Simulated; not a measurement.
## Optical spectrum of SnSeO (model structure), level by level

Aim: to see which settings the spectrum of SnSeO (model structure) depends on, and what each costs. The structure is a model built here, which may or may not match a known phase.

Program: an electronic-structure code. Level of theory: DFT, PBE, plane-wave PAW, default files, scalar-relativistic, independent-particle optical response without local fields. Results are calculated unless marked as measured.

Report form: the programs' logs are mostly left out.

**1. The starting structure**

The cell holds 3 atoms: 1 Sn, 1 Se and 1 O. Its edges and angles: a = 3.398 Å, b = 3.398 Å, c = 29.285 Å, α = 90.0°, β = 90.0°, γ = 120.0°. All S replaced by O in a single layer of SnSeS. Vacuum lies along c. The height across the vacuum is the one that the program set for its solve, not the one typed.

**2. Relaxation**

The structure was built or cut out here, so it is relaxed before any spectrum is computed.

This step: DFT, PBE, plane-wave PAW, default files, scalar-relativistic, relaxation.

input.yaml reads:

```yaml
crystal:
  lattice:
    - [3.39761173, 0.0, 0.0]
    - [-1.69880587, 2.94241807, 0.0]
    - [0.0, 0.0, 19.0352208]
  atoms:
    - { symbol: Sn, position: [0.33333333, 0.66666667, 0.49653545] }
    - { symbol: Se, position: [0.0, 0.0, 0.57203853] }
    - { symbol: O, position: [0.66666667, 0.33333333, 0.42796147] }
  periodic: [true, true, false]
kpoints:
  mp_grid: { grid: [9, 9, 1] }
scf:
  occupations: { method: fermi_dirac, width: 0.05 }
hamiltonian:
  xc: pbe
  pseudopotentials: { kind: paw }
output:
  forces: true
  stress: true
relax:
  f_tol: 0.02
  max_steps: 50
  cell: {}
```

Command:

```bash
dft run input.yaml --threads 4 --pin off --max-ram 8192MiB --backend cpu --events-out ev --progress --plain --runs-dir out
```

It took 15 s on 4 threads of Intel Xeon Platinum 8488C (Sapphire Rapids), shared host; peak memory 0.65 GiB; 49 s of CPU time.

With the open boundary the program solves in a cell lengthened to 29.3 Å along the normal; volumes below are of that cell.

Relaxation path:

```
step  energy less that of the first step (eV)  largest force component (eV/Å)  volume (Å³)
   1                                   0.0000                          7.1619       292.77
   2                                  -1.1113                          0.5860       296.54
   3                                  -1.1985                          0.3411       316.17
   4                                  -1.2035                          0.1317       317.48
   5                                  -1.2045                          0.0050       317.85
  6*                                  -1.2174                          0.0046       317.85
   7                                  -1.2173                          0.0142       319.13
  8*                                  -1.2177                          0.0143       319.13
```

Relaxation steps marked * repeat the geometry before them on a plane-wave basis chosen anew for their cell, so energy and pressure can jump there.

Forces are held to the 6 operations that the run works with; a distortion that breaks them can't arise in this run.

```
cell as run  before  after  change
      a (Å)   3.398  3.547  +4.4 %
      b (Å)   3.398  3.547  +4.4 %
```

The atoms that moved most (Å, along periodic axes as changes of fractional coordinates times the final cell, across vacuum about the mean position):

```
atom     dx     dy      dz  length
 Sn1  0.000  0.000  -0.214   0.214
  O3  0.000  0.000   0.180   0.180
 Se2  0.000  0.000   0.034   0.034
```

The relaxed structure:

```cif
data_structure
_symmetry_space_group_name_H-M 'P 1'
_symmetry_Int_Tables_number 1
_cell_length_a 3.5473
_cell_length_b 3.5473
_cell_length_c 29.2851
_cell_angle_alpha 90.000
_cell_angle_beta 90.000
_cell_angle_gamma 120.000
_cell_volume 319.13
loop_
_atom_site_label
_atom_site_type_symbol
_atom_site_fract_x
_atom_site_fract_y
_atom_site_fract_z
_atom_site_occupancy
Sn1 Sn 0.33333 0.66667 0.31544 1
Se2 Se 0.00000 0.00000 0.37297 1
O3 O 0.66667 0.33333 0.28433 1
```

The relaxation ends with a largest force component of 0.014 eV/Å.

**3. Spectrum**

The spectrum is a sum over vertical transitions between filled and empty bands at the fixed density, so many empty bands are needed.

This step: DFT, PBE, plane-wave PAW, default files, scalar-relativistic, independent-particle optical response without local fields.

input.yaml reads:

```yaml
crystal:
  lattice:
    - [3.5472674053, 3.0e-09, 0.0]
    - [-1.7736337053, 3.0720236855, 0.0]
    - [0.0, 0.0, 29.2850772986]
  atoms:
    - { symbol: Sn, position: [0.3333333333, 0.6666666667, 0.3154385991] }
    - { symbol: Se, position: [0.0, 0.0, 0.3729704399] }
    - { symbol: O, position: [0.6666666667, 0.3333333333, 0.2843349438] }
  periodic: [true, true, false]
kpoints:
  mp_grid: { grid: [11, 11, 1] }
scf:
  occupations: { method: fermi_dirac, width: 0.05 }
hamiltonian:
  xc: pbe
  pseudopotentials: { kind: paw }
output:
  optics:
    e_range: [0, 10]
    de: 0.05
    sigma: 0.1
    drude_damping: 0.03
    nscf_kmesh: { grid: [21, 21, 1] }
    bands: { spectra_wanted_up_to: 10 }
```

It took 57 s on 4 threads; peak memory 2.3 GiB; 3.7 min of CPU time.

Read-outs, printed or worked out from the files:

| Property | Result |
| --- | --- |
| strongest absorbance peak | 4.339 eV |
| peak absorbance | 17.47 % |
| bands summed | 50 |
| spectra valid up to | 16.36 eV |
| program's estimate of the k-sum error in Im epsilon | 0.06 % |
| electrons in the f-sum | 13.22 |

The absorbance of the free sheet, E ∥ x or y has structure finer than the step of the table below, so its rows give means over 0.5 eV, whole bins alone (the curve runs from 0.3 to 10 eV). Peaks (eV: height): 3.10: 4.38, 4.35: 17.5, 5.15: 16.8, 6.40: 15.7, 7.05: 13.9, 8.05: 9.75, 8.75: 10.4.

The absorbance of the free sheet, E ∥ x or y by photon energy; means over each step:

```
photon energy (eV)  absorbance of the free sheet, E ∥ x or y (%)
               1.0                                         0.479
               1.5                                          1.13
               2.0                                          1.65
               2.5                                          2.37
               3.0                                          3.74
               3.5                                          2.46
               4.0                                          8.98
               4.5                                          14.4
               5.0                                          14.9
               5.5                                          11.2
               6.0                                          11.9
               6.5                                          13.5
               7.0                                          11.0
               7.5                                          8.31
               8.0                                          8.16
               8.5                                          8.34
               9.0                                          7.59
               9.5                                          7.05
```

**4. Functional PBEsol**

Another local or semilocal functional on the same cell shows how much of the result is the choice of functional.

This step: DFT, PBEsol, plane-wave PAW, default files, scalar-relativistic, independent-particle optical response without local fields.

Changes to input.yaml since step 3:

```diff
@@ -15,3 +15,3 @@
 hamiltonian:
-  xc: pbe
+  xc: pbesol
   pseudopotentials: { kind: paw }
```

Wall time 58 s (4 threads); peak memory 2.2 GiB.

This step gave:

```
strongest absorbance peak : 4.286 eV
peak absorbance           : 17.79 %
spectra valid up to       : 16.41 eV
electrons in the f-sum    : 13.29
```

The absorbance of the free sheet has structure finer than the step of the table below, so its rows give means over 0.25 eV, whole bins alone (the curve runs from 0.3 to 10 eV). Peaks (eV: height): base run 3.100: 4.38, 4.350: 17.5, 5.150: 16.8, 6.400: 15.7, 7.050: 13.9, 8.050: 9.75, 8.750: 10.4; functional PBEsol 4.300: 17.8, 5.150: 16.5, 6.300: 16.4, 7.000: 14.1, 7.500: 9.33, 8.000: 9.81, 8.700: 10.1.

The runs together. Absorbance of the free sheet against photon energy; means over each step:

```
photon energy (eV)  base run (%)  functional PBEsol (%)
              0.50          1.48                   1.70
              0.75         0.756                  0.838
              1.00         0.461                  0.491
              1.25         0.329                  0.345
              1.50         0.866                   1.30
              1.75          2.51                   2.54
              2.00          1.56                   1.36
              2.25          1.05                   1.26
              2.50          2.58                   2.81
              2.75          3.25                   3.29
              3.00          3.94                   3.99
              3.25          2.93                   2.38
              3.50          2.19                   2.26
              3.75          3.94                   4.42
              4.00          8.11                   10.4
              4.25          16.1                   16.9
              4.50          14.5                   13.7
              4.75          11.7                   12.3
              5.00          15.7                   15.4
              5.25          14.9                   14.4
              5.50          10.7                   10.6
              5.75          10.1                   10.4
              6.00          11.7                   11.8
              6.25          14.5                   15.6
              6.50          14.2                   13.3
              6.75          9.82                   9.34
              7.00          12.1                   12.5
              7.25          9.14                   8.32
              7.50          8.86                   8.85
              7.75          7.03                   7.02
              8.00          8.95                   9.18
              8.25          7.94                   7.75
              8.50          8.00                   8.59
              8.75          9.84                   9.36
              9.00          6.86                   6.41
              9.25          6.87                   6.92
              9.50          7.30                   7.01
              9.75          6.43                   6.53
```

The strongest peak goes from 4.34 to 4.29 eV, at about the same cost.

**5. One more variant**

In this try the input is made faulty on purpose, to show what that does.

This step: DFT, PBE, plane-wave PAW, default files, scalar-relativistic, independent-particle optical response without local fields.

input.yaml, the sections that differ from step 4:

```yaml
scf:
  occupations: { method: fermi_dirac, width: 0.05 }
  max_iter: 60
hamiltonian:
  xc: pbe
  pseudopotentials: { kind: paw }
output:
  optics:
    e_range: [0, 10]
    de: 0.05
    sigma: 0.03
    drude_damping: 0.03
    nscf_kmesh: { grid: [7, 7, 1] }
    bands: { spectra_wanted_up_to: 10 }
    kdotp_interpolation: "off"
# crystal, kpoints: as in step 4
```

Run time: 9.4 s. Hardware: 4 threads; peak memory 0.71 GiB; 34 s of CPU time.

The run finished. A setting was moved off its sound value on purpose, so it serves as a test and not as the result.

The fault put into the input: a coarse mesh summed at its points with narrow lines (output.optics.kdotp_interpolation = "off", output.optics.nscf_kmesh.grid = [7, 7, 1] and output.optics.sigma = 0.03).

The base run's input doesn't have this fault.

The absorbance of the free sheet has structure finer than the step of the table below, so its rows give means over 0.5 eV, whole bins alone (the curve runs from 0.3 to 10 eV). Peaks (eV: height): sound run 3.10: 4.38, 4.35: 17.5, 5.15: 16.8, 6.40: 15.7, 7.05: 13.9, 8.05: 9.75, 8.75: 10.4; this run 4.10: 37.9, 4.35: 43.5, 4.80: 41.3, 5.80: 38.0, 6.15: 31.4, 6.50: 33.8, 7.00: 35.3.

The runs together. Absorbance of the free sheet against photon energy; means over each step:

```
photon energy (eV)  sound run (%)  this run (%)
               1.0          0.479         0.107
               1.5           1.13          2.32
               2.0           1.65          1.02
               2.5           2.37          1.55
               3.0           3.74          3.79
               3.5           2.46          2.64
               4.0           8.98          8.84
               4.5           14.4          7.57
               5.0           14.9          13.4
               5.5           11.2          6.18
               6.0           11.9          12.3
               6.5           13.5          11.3
               7.0           11.0          8.07
               7.5           8.31          8.77
               8.0           8.16          6.88
               8.5           8.34          8.27
               9.0           7.59          8.25
               9.5           7.05          5.34
```

**6. Settings drawn wide**

A setting or two is moved away from the usual value to see whether the spectrum cares.

input.yaml, the sections that differ from step 5:

```yaml
scf:
  occupations: { method: fermi_dirac, width: 0.05 }
  mixing: { preconditioner: kerker_dos }
output:
  optics:
    e_range: [0, 10]
    de: 0.05
    sigma: 0.1
    drude_damping: 0.03
    nscf_kmesh: { grid: [21, 21, 1] }
    bands: { spectra_wanted_up_to: 10 }
# crystal, kpoints, hamiltonian: as in step 5
```

The job ended after 60 s (4 threads; peak memory 2.2 GiB).

Read-outs, printed or worked out from the files:

* strongest absorbance peak: 4.339 eV
* peak absorbance: 17.47 %
* spectra valid up to: 16.36 eV
* electrons in the f-sum: 13.22

(Continued in part 2 of 2.)

[Logs are printed without paths, hosts, clocks, repeated set-up lines and the standing remarks that a program may print on its own settings, such as how far it seeks lower states.]

[Hosts, paths, dates, database ids (printed as entryN), source tags and the programs' standing remarks are cut or masked in the printed files.]
